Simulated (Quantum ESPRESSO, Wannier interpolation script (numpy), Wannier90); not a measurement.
# Berry curvature and Hall response of GaFe3, part 3 of 3

How large a transverse current does the Berry curvature of GaFe3 drive, and how does it follow the filling?

Quantum ESPRESSO and Wannier90; PBE, plane waves, spinors with spin–orbit coupling; Wannier interpolation.

So far. Step 2 (SCF on spinors): The run ends ferromagnetic, in the typed pattern.

### Step 9. Berry-phase sums

Level of this step: Wannier interpolation of PBE plane-wave DFT on spinors with spin-orbit coupling, PseudoDojo norm-conserving fully relativistic potentials; rigid bands, intrinsic parts; majority spin along the axis (Wannier interpolation script (numpy)).

The Berry curvature peaks sharply where spin–orbit coupling splits states near the Fermi energy, so the sum is repeated on finer meshes, and a temperature smooths the occupation step.

A script takes Wannier90's subspace and gauge as they are, with no iterations of its own, and reads the exact spin matrices. Pairs of states closer than 0.02 eV are damped in the spin and orbital sums (the key broadening serves the optics alone). Meshes are rounded to multiples of the Wannier mesh, and the results are averaged over the point group, which imposes its zeros and equalities. The key l_leaves_out drops the listed p shells from the orbital operator. Vectors are given as (σ_yz, σ_zx, σ_xy). The axis is that of the majority spin, which the programs print as a positive magnetization (up less down electrons); the magnetic moment of electrons points against their spin, so papers that count along it give the other sign.

Contents of berry.in:

```
seed = w
model = wannier90
reduce_mesh = true
fermi_energy = 17.68163
temperature = 300
threads = 4
electrons = 27
moments = 0.000 -0.000 -0.079  0.000 -0.000 2.481  -0.000 -0.000 2.199  -0.000 -0.000 2.199
meshes = 20 20 20  40 40 40  64 64 64
outer_window = 7.12 61.48
frozen_window = 7.12 20.68
l_leaves_out = 4 7 10  # p shells of the metals
broadening = 0.05
plane = -0.0 -0.5 -0.5  0 1 0  0 0 1
plane_points = 61
node_window = 0.2
node_mesh = 10
```

Launch:

```
python berry.py berry.in
```

The program printed:

```text
Wannier interpolation of Berry-phase quantities

 bands 126, functions 62, k-points 64 (4 4 4), neighbours 8
 states in the outer window: 110 to 125; frozen: 32 to 38
 subspace: Omega_I = 38.5758 A^2 [...]; least singular value of the projections 2.68e-01; [...]; share on the trial orbitals 0.9781
 total spread 69.5923 A^2
   n      centre (A)                     spread (A^2)
   1    0.0000    0.0000    0.0000     1.2939
   2    0.0000    0.0000    0.0000     1.2781
   3    0.0000    0.0000    0.0000     1.3419
   4    0.0000    0.0000    0.0000     1.3239
   5    0.0000    0.0000    0.0000     1.3419
   6    0.0000    0.0000    0.0000     1.3239
[...]
sums are averaged over 16 operations of the point group (8 with time reversal)
 Fermi level of the model for 27 electrons at 300 K: 17.6466 eV (-35 meV from the typed one)
 model ready after 16 s

 anomalous Hall conductivity at the Fermi level (S/cm)
   mesh            T = 0: yz          zx          xy    |  T: yz          zx          xy       seconds   points summed
   20   20   20          0.0         0.0     -1314.2  |         0.0         0.0     -1071.8      21.2      8000
   40   40   40          0.0         0.0     -1421.5  |         0.0         0.0     -1160.0      16.9      6528
   64   64   64          0.0         0.0     -1390.2  |         0.0         0.0     -1125.0      55.8     22336
 mesh 20 20 20: spin Hall z:xy x:yz y:zx    -416.4     -18.8      19.4; orbital    1739.9    1718.9    1690.0; Nernst   0.000   0.000   1.584
 mesh 40 40 40: spin Hall z:xy x:yz y:zx    -418.6     -56.8      31.2; orbital    1748.5    1720.9    1688.2; Nernst   0.000   0.000   0.952
 mesh 64 64 64: spin Hall z:xy x:yz y:zx    -423.3     -28.4      30.7; orbital    1744.9    1718.8    1687.0; Nernst   0.000   0.000   1.511
 largest part removed by the averaging on the shifted mesh 20 20 20 (noise of model and mesh): ahc 38, shc 51, ohc 27

 at the Fermi level, T = 300 K: states below 27.000, density of states 4.570 /eV a cell
 anomalous Nernst conductivity yz zx xy (A/(m K)):     0.000     0.000     1.511
 plasma energies xx yy zz (eV):    4.887    4.887    4.871
 spin moment of the model (muB):    0.000    0.000    6.648
 orbital moment about the atoms (muB):   0.0000   0.0000   0.2551
 spin Hall conductivity ((hbar/e) S/cm); rows current, columns field
   x         0.0        0.0        0.0
             0.0        0.0      -28.4
             0.0      -30.7        0.0
   y         0.0        0.0       28.4
             0.0        0.0        0.0
            30.7        0.0        0.0
   z         0.0     -423.3        0.0
           423.3        0.0        0.0
             0.0        0.0        0.0
 orbital (atom-centred) Hall conductivity ((hbar/e) S/cm); rows current, columns field
   x         0.0        0.0        0.0
             0.0        0.0     1718.8
             0.0    -1687.0        0.0
   y         0.0        0.0    -1718.8
             0.0        0.0        0.0
          1687.0        0.0        0.0
   z         0.0     1744.9        0.0
         -1744.9        0.0        0.0
             0.0        0.0        0.0
[...]
curvature map on 61 x 61 points: largest |Omega| x y z (A^2)      255.0      285.2      288.6

 touching points of neighbouring bands within 0.2 eV: 40 found (20 s; the search isn't exhaustive)
    k (fractional)              lower band  E-EF (eV)  Chern number
   0.3032   0.3096  -0.3871       27      -0.117 line or unresolved
   0.0112   0.3177   0.3289       26       0.100 line or unresolved
   0.3177   0.0112   0.3289       26       0.100 line or unresolved
   0.4123   0.4123   0.0000       27      -0.007 line or unresolved
   0.4130   0.0021   0.4151       29      -0.007 line or unresolved
   0.0021   0.4130   0.4151       29      -0.007 line or unresolved
   0.1219   0.4048  -0.4733       26      -0.162 line or unresolved
   0.4048   0.1219  -0.4733       26      -0.162 line or unresolved
   0.4821   0.0490  -0.4688       29      -0.056 line or unresolved
   0.0490   0.4822  -0.4688       29      -0.056 line or unresolved
  -0.3756   0.1419  -0.4024       28      -0.160 line or unresolved
   0.1419  -0.3756  -0.4024       28      -0.160 line or unresolved
  -0.1572   0.4375   0.0000       27      -0.037 line or unresolved
   0.4375  -0.1572   0.0000       27      -0.037 line or unresolved
   0.4310   0.4310   0.0335       29      -0.008 line or unresolved
   0.4001  -0.0657   0.3344       26      -0.077 line or unresolved
  -0.0657   0.4001   0.3344       26      -0.077 line or unresolved
  -0.2368  -0.4405   0.0000       27      -0.015 line or unresolved
  -0.4405  -0.2368   0.0000       27      -0.015 line or unresolved
  -0.0860   0.4030   0.3542       29      -0.040 line or unresolved
   0.4030  -0.0860   0.3542       29      -0.040 line or unresolved
  -0.3998   0.1001  -0.2996       29       0.097 line or unresolved
   0.1001  -0.3998  -0.2996       29       0.097 line or unresolved
   0.4402   0.0860   0.4890       29      -0.040 line or unresolved
   0.0860   0.4402   0.4890       29      -0.040 line or unresolved
  -0.2878  -0.2878   0.4114       26      -0.135 line or unresolved
   0.0260   0.4372   0.4161       29      -0.012 line or unresolved
   0.4372   0.0260   0.4161       29      -0.012 line or unresolved
   0.3461   0.4427  -0.0966       29      -0.092 line or unresolved
   0.4427   0.3461  -0.0966       29      -0.092 line or unresolved
   0.3105   0.3023  -0.3871       27      -0.117 line or unresolved
   0.4303  -0.1052   0.3251       27      -0.165 line or unresolved
  -0.1052   0.4303   0.3251       27      -0.165 line or unresolved
   0.2368   0.2368  -0.2037       27      -0.015 line or unresolved
  -0.3930   0.0192  -0.4145       29      -0.011 line or unresolved
   0.0192  -0.3930  -0.4145       29      -0.011 line or unresolved
  -0.1572  -0.1572   0.4053       27      -0.037 line or unresolved
  -0.4375   0.1572   0.0000       27      -0.037 line or unresolved
   0.1572  -0.4375   0.0000       27      -0.037 line or unresolved
   0.4375   0.4375  -0.4053       27      -0.037 line or unresolved

 done after 145 s
```

It took 2.4 min on 4 threads of Intel Xeon Platinum 8375C at 2.90GHz (Ice Lake), shared host; peak memory 0.97 GiB; 7.5 min of CPU time.

Counting electrons on the dense mesh moves the Fermi energy by -35 meV from the typed one; the mesh and smearing of the self-consistent run and the miss of the model all enter. All sums of the script use the moved value.

The model follows the run's bands within 1.5 eV of the Fermi energy to 11 meV r.m.s. and 147 meV at worst, inside the 50 and 400 meV that were set as limits.

On the meshes from coarse to fine the Hall conductivity along the spin axis at 300 K reads -1072, -1160 and -1125 S/cm. The last step changes it by about 3 %.

On the meshes from coarse to fine the spin Hall component z:xy at 300 K reads -416, -419 and -423 (hbar/e) S/cm. The last step changes it by about 1 %, so at the Fermi energy the sum has settled for this model.

T = 300 K, mesh [64, 64, 64]. Table of anomalous Hall conductivity, xy by shift of the Fermi energy, zero at the neutral filling:

| shift of the Fermi energy (eV) | anomalous Hall conductivity, xy (S/cm) |
| --- | --- |
| -1.50 | -579 |
| -1.40 | -87.9 |
| -1.35 | -264 |
| -1.25 | -229 |
| -1.20 | -280 |
| -1.10 | -209 |
| -1.00 | -13.2 |
| -0.95 | -48.9 |
| -0.85 | -458 |
| -0.75 | -1141 |
| -0.70 | -1419 |
| -0.60 | -1253 |
| -0.55 | -701 |
| -0.45 | -603 |
| -0.35 | -935 |
| -0.30 | -926 |
| -0.20 | -134 |
| -0.10 | -510 |
| -0.05 | -870 |
| 0.00 | -1125 |
| 0.05 | -1079 |
| 0.10 | -818 |
| 0.20 | -441 |
| 0.30 | -397 |
| 0.35 | -388 |
| 0.45 | -93.6 |
| 0.55 | -14.7 |
| 0.60 | -16.6 |
| 0.70 | -65.7 |
| 0.75 | -98.5 |
| 0.85 | -28.2 |
| 0.95 | -43.8 |
| 1.00 | -62.4 |
| 1.10 | -80.9 |
| 1.20 | -2.9 |
| 1.25 | 101 |
| 1.35 | 381 |
| 1.40 | 648 |
| 1.50 | 977 |

T = 300 K, mesh [64, 64, 64]. The spin Hall conductivity, z:xy by shift of the Fermi energy, zero at the neutral filling:

| shift of the Fermi energy (eV) | spin Hall conductivity, z:xy ((hbar/e) S/cm) |
| --- | --- |
| -1.50 | -38.2 |
| -1.40 | -96.5 |
| -1.35 | -219 |
| -1.25 | -61.9 |
| -1.20 | -35.1 |
| -1.10 | -34 |
| -1.00 | 93.2 |
| -0.95 | 198 |
| -0.85 | 215 |
| -0.75 | 159 |
| -0.70 | 380 |
| -0.60 | 446 |
| -0.55 | 214 |
| -0.45 | -58.7 |
| -0.35 | -214 |
| -0.30 | -207 |
| -0.20 | -158 |
| -0.10 | -213 |
| -0.05 | -327 |
| 0.00 | -423 |
| 0.05 | -382 |
| 0.10 | -247 |
| 0.20 | -71.6 |
| 0.30 | -45.9 |
| 0.35 | -51.9 |
| 0.45 | -31.4 |
| 0.55 | 31.1 |
| 0.60 | 51.6 |
| 0.70 | 83.3 |
| 0.75 | 84.9 |
| 0.85 | 54.5 |
| 0.95 | 36.4 |
| 1.00 | 26.1 |
| 1.10 | 5.6 |
| 1.20 | -64.4 |
| 1.25 | -151 |
| 1.35 | -162 |
| 1.40 | -31.8 |
| 1.50 | 94.1 |

Sign(Ω) log10(1 + |Ω|/Å²), Ω along z of the filled states over k along [0.0, 1.0, 0.0] and k along [0.0, 0.0, 1.0].

Values, 12 rows by 16 columns, each cell a mean:
```
-0.04  0.02  0.12  0.16  0.30  0.80  1.53  0.96  0.86  1.32  0.85  0.24  0.17  0.01  0.04 -0.06
 0.10  0.22  0.23  0.21  0.31  0.70  0.70  0.23  0.11  0.25  0.53  0.63  0.50  0.23  0.00  0.05
 0.09  0.20  0.18  0.14  0.35  0.28  0.12  0.07  0.07  0.08  0.10  0.13  0.16  0.21  0.55  0.09
 0.32  0.45  0.33  0.34  0.18  0.08  0.07  0.06  0.06  0.07  0.08  0.09  0.12  0.15  0.89  0.18
 1.07  1.22  0.43  0.17  0.07  0.07  0.07  0.07  0.07  0.07  0.07  0.08  0.09  0.11  1.04  1.09
 1.12  0.81  0.02  0.07  0.06  0.07  0.07  0.07  0.07  0.07  0.07  0.06  0.07  0.09  0.39  0.94
 0.94  0.39  0.09  0.07  0.06  0.07  0.07  0.07  0.07  0.07  0.07  0.06  0.07  0.02  0.81  1.12
 1.09  1.04  0.11  0.09  0.08  0.07  0.07  0.07  0.07  0.07  0.07  0.07  0.17  0.43  1.22  1.07
 0.18  0.89  0.15  0.12  0.09  0.08  0.07  0.06  0.06  0.07  0.08  0.18  0.34  0.33  0.45  0.32
 0.09  0.55  0.21  0.16  0.13  0.10  0.08  0.07  0.07  0.12  0.28  0.35  0.14  0.18  0.20  0.09
 0.05  0.00  0.23  0.50  0.63  0.53  0.25  0.11  0.23  0.70  0.70  0.31  0.21  0.23  0.22  0.10
-0.06  0.04  0.01  0.17  0.24  0.85  1.32  0.86  0.96  1.53  0.80  0.30  0.16  0.12  0.02 -0.04
```
Columns: k along [0.0, 1.0, 0.0] from -0.5 to 0.5; rows upwards: k along [0.0, 0.0, 1.0] from -0.5 to 0.5.

Touching points found near the Fermi energy:

| k1 | k2 | k3 | lower band of the model | E - EF (eV) | Chern number (0: line or unresolved) |
| --- | --- | --- | --- | --- | --- |
| 0.3032 | 0.3096 | -0.3871 | 27 | -0.117 | 0 |
| 0.0112 | 0.3177 | 0.3289 | 26 | 0.1 | 0 |
| 0.3177 | 0.0112 | 0.3289 | 26 | 0.1 | 0 |
| 0.4123 | 0.4123 | 0 | 27 | -0.007 | 0 |
| 0.413 | 0.0021 | 0.4151 | 29 | -0.007 | 0 |
| 0.0021 | 0.413 | 0.4151 | 29 | -0.007 | 0 |
| 0.1219 | 0.4048 | -0.4733 | 26 | -0.162 | 0 |
| 0.4048 | 0.1219 | -0.4733 | 26 | -0.162 | 0 |
| 0.4821 | 0.049 | -0.4688 | 29 | -0.056 | 0 |
| 0.049 | 0.4822 | -0.4688 | 29 | -0.056 | 0 |
| -0.3756 | 0.1419 | -0.4024 | 28 | -0.16 | 0 |
| 0.1419 | -0.3756 | -0.4024 | 28 | -0.16 | 0 |
| -0.1572 | 0.4375 | 0 | 27 | -0.037 | 0 |
| 0.4375 | -0.1572 | 0 | 27 | -0.037 | 0 |
| 0.431 | 0.431 | 0.0335 | 29 | -0.008 | 0 |
| 0.4001 | -0.0657 | 0.3344 | 26 | -0.077 | 0 |
| -0.0657 | 0.4001 | 0.3344 | 26 | -0.077 | 0 |
| -0.2368 | -0.4405 | 0 | 27 | -0.015 | 0 |
| -0.4405 | -0.2368 | 0 | 27 | -0.015 | 0 |
| -0.086 | 0.403 | 0.3542 | 29 | -0.04 | 0 |
| 0.403 | -0.086 | 0.3542 | 29 | -0.04 | 0 |
| -0.3998 | 0.1001 | -0.2996 | 29 | 0.097 | 0 |
| 0.1001 | -0.3998 | -0.2996 | 29 | 0.097 | 0 |
| 0.4402 | 0.086 | 0.489 | 29 | -0.04 | 0 |
| 0.086 | 0.4402 | 0.489 | 29 | -0.04 | 0 |
| -0.2878 | -0.2878 | 0.4114 | 26 | -0.135 | 0 |
| 0.026 | 0.4372 | 0.4161 | 29 | -0.012 | 0 |
| 0.4372 | 0.026 | 0.4161 | 29 | -0.012 | 0 |
| 0.3461 | 0.4427 | -0.0966 | 29 | -0.092 | 0 |
| 0.4427 | 0.3461 | -0.0966 | 29 | -0.092 | 0 |
| 0.3105 | 0.3023 | -0.3871 | 27 | -0.117 | 0 |
| 0.4303 | -0.1052 | 0.3251 | 27 | -0.165 | 0 |
| -0.1052 | 0.4303 | 0.3251 | 27 | -0.165 | 0 |
| 0.2368 | 0.2368 | -0.2037 | 27 | -0.015 | 0 |
| -0.393 | 0.0192 | -0.4145 | 29 | -0.011 | 0 |
| 0.0192 | -0.393 | -0.4145 | 29 | -0.011 | 0 |
| -0.1572 | -0.1572 | 0.4053 | 27 | -0.037 | 0 |
| -0.4375 | 0.1572 | 0 | 27 | -0.037 | 0 |
| 0.1572 | -0.4375 | 0 | 27 | -0.037 | 0 |
| 0.4375 | 0.4375 | -0.4053 | 27 | -0.037 | 0 |

### Step 10. Spin Hall conductivity by postw90

postw90 gives one component by its own formula, as a check of size and sign.

Contents of w.win:

```
(the same file with)
berry = true
berry_task = shc
shc_method = qiao
berry_kmesh = 12 12 12
shc_alpha = 1
shc_beta = 2
shc_gamma = 3
kubo_adpt_smr = false
kubo_smr_fixed_en_width = 0.05
fermi_energy_min = 16.6816
fermi_energy_max = 18.6816
fermi_energy_step = 0.1
```

Launch:

```
OMP_NUM_THREADS=1 mpirun -n 4 postw90.x w > shc.out
```

The program printed:

```text
[excerpt: banners, tables of k-points and intermediate centres left out]
                                    SYSTEM
                                    ------
                              Lattice Vectors (Ang)
                    a_1     0.000000   2.891594   2.891594
                    a_2     2.891594   0.000000   2.891594
                    a_3     2.891594   2.891594   0.000000
                   Unit Cell Volume:      48.35506  (Ang^3)
                        Reciprocal-Space Vectors (Ang^-1)
                    b_1    -1.086457   1.086457   1.086457
                    b_2     1.086457  -1.086457   1.086457
                    b_3     1.086457   1.086457  -1.086457
 *----------------------------------------------------------------------------*
 |   Site       Fractional Coordinate          Cartesian Coordinate (Ang)     |
 +----------------------------------------------------------------------------+
 | ga   1   0.00000   0.00000   0.00000   |    0.00000   0.00000   0.00000    |
 | fe   1   0.50000   0.50000   0.50000   |    2.89159   2.89159   2.89159    |
 | fe   2   0.75000   0.75000   0.75000   |    4.33739   4.33739   4.33739    |
 | fe   3   0.25000   0.25000   0.25000   |    1.44580   1.44580   1.44580    |
 *----------------------------------------------------------------------------*
 *-------------------------------- POSTW90 -----------------------------------*
 |  Number of Wannier Functions               :                62             |
 |  Number of electrons per state             :                 1             |
 |  Scissor shift applied to conduction bands :             0.000             |
 |  Number of valence bands                   :       not defined             |
 |  Fermi energy     :      21 steps from   16.682 to   18.682 eV             |
[... cut ...]
 | Completeness relation is fully satisfied [Eq. (B1), PRB 56, 12847 (1997)]  |
 +----------------------------------------------------------------------------+
 |                  b_k Vectors (Ang^-1) and Weights (Ang^2)                  |
 |                  ----------------------------------------                  |
 |            No.         b_k(x)      b_k(y)      b_k(z)        w_b           |
 |            ---        --------------------------------     --------        |
 +----------------------------------------------------------------------------+
 |                           b_k Directions (Ang^-1)                          |
 |                           -----------------------                          |
 |            No.           x           y           z                         |
 |            ---        --------------------------------                     |
 +----------------------------------------------------------------------------+
 Reading restart information from file w.chk :
 written on   at 21:50:25 ... done
 Reading overlaps from w.mmn in get_AA_R
 Computed and read Wannier centres different. This can happen for guiding_centres=T
 Reading spin matrices from w.spn in get_SS_R : Created
 Reading spin matrices from w.spn in get_SHC_R : Created
 Reading overlaps from w.mmn in get_SHC_R
 Properties calculated in module  b e r r y
   * Spin Hall Conductivity
     Qiao's SHC (Phys.Rev.B 98.214402)
     Fermi energy scan
 Calculation started
 Interpolation grid: 12 12 12
 Using fixed smearing
       fixed smearing width    0.050 eV
 Output data files related to Spin Hall conductivity:
   * w-shc-fermiscan.dat
 All done: postw90 exiting
```

T = 0 K, mesh [12, 12, 12]. Spin Hall conductivity, z:xy against shift of the Fermi energy, zero at the Fermi energy typed for the model:

| shift of the Fermi energy (eV) | spin Hall conductivity, z:xy ((hbar/e) S/cm) |
| --- | --- |
| -1.000 | 224 |
| -0.900 | 285 |
| -0.800 | -754 |
| -0.700 | 493 |
| -0.600 | 174 |
| -0.500 | -39.6 |
| -0.400 | -127 |
| -0.300 | -145 |
| -0.200 | -81.1 |
| -0.100 | -162 |
| 0.000 | -484 |
| 0.100 | -8.2 |
| 0.200 | 226 |
| 0.300 | -10.5 |
| 0.400 | 6.1 |
| 0.500 | 18 |
| 0.600 | 63.5 |
| 0.700 | 42.4 |
| 0.800 | 204 |
| 0.900 | 15.7 |
| 1.000 | 20.5 |

The scan is centred on the Fermi energy typed for the model. At zero temperature and on this coarse mesh it is a rough check: at zero shift it gives -484, and the dense sum at 300 K gave -423 for this component, at a Fermi energy moved by -35 meV. The two also damp close pairs of states differently (0.05 and 0.02 eV), which matters where spin–orbit splittings are that small.

### Step 11. By hand

The volume an atom is 12.09 Å³, and its cube root, d = 2.30 Å, serves as a length scale. One conductance quantum over that length gives (e²/h)/d = 3.874×10⁻⁵ S / 2.30×10⁻⁸ cm = 1684 S/cm. The computed -1125 S/cm is -0.67 of that. For a sample with a resistivity of 50 μΩ cm (σ = 2×10⁴ S/cm, a value assumed for the example) the Hall angle would be -1125/20000 = -5.6 %.

### Step 12. Summary of results

```json
{
  "state": "ferromagnetic",
  "anomalous Hall conductivity at 300 K (yz, zx, xy)": "0, 0, -1125 S/cm",
  "anomalous Nernst conductivity at 300 K": "0, 0, 1.5 A/(m K), in doubt",
  "spin Hall conductivity z:xy (spin:current,field) at 300 K": "-423 (hbar/e) S/cm",
  "Wannier functions": "62, miss along the path 11 meV r.m.s. near the Fermi energy"
}
```

At 300 K the intrinsic Hall conductivity along the spin axis is -1125 S/cm. The spin Hall conductivity z:xy is -423 (hbar/e) S/cm, a sizeable value. In doubt: the Nernst value (not converged in the mesh; not checked against a second model). A shift of the Fermi energy by ±0.1 eV moves the largest component between -1125 and -510 S/cm, so doping, disorder or another functional can change it much. The curvature is concentrated in small spots (up to 289 Å² on the map), which is why the sums need dense meshes. In the results only the spin Hall component with the spin along the moments is given; where spin–orbit splittings are small, it also hangs on the damping of close pairs (0.02 eV here). Only the intrinsic part is computed; wherever there are carriers, scattering adds side-jump and skew parts of either sign. The typed magnetic state was kept.

Computed beside measured (sizes) at 200 K:

| run | computed (A/(m K)) | measured | ratio |
| --- | --- | --- | --- |
| PBE | 1.08 | 5.2 | 0.21 |

Verdict: The last run gives 0.21 of the measured value, a clear miss. The computed Nernst values are in doubt, as told above, and sizes hide their signs. Measured values hold side-jump and skew-scattering parts, disorder and temperature, and differ between samples; the intrinsic part is sensitive to where the functional puts states near the Fermi energy.

[Logs and program files are shortened in this print: banners, set-up blocks, solver, clock and traceback lines can be left out without a mark of their own.]

[Logs are printed without paths, hosts, clocks, repeated set-up lines and the standing remarks that a program may print on its own settings, such as how far it seeks lower states.]

[Hosts, paths, dates, database ids (printed as entryN), source tags and the programs' standing remarks are cut or masked in the printed files.]

[Where a cell is said to come from a database of computed structures, the database is the Materials Project.]

[Lattice constants of own cells that a recipe calls measured were typed without a cited source.]

[This study's Quantum ESPRESSO runs used version 7.5.]
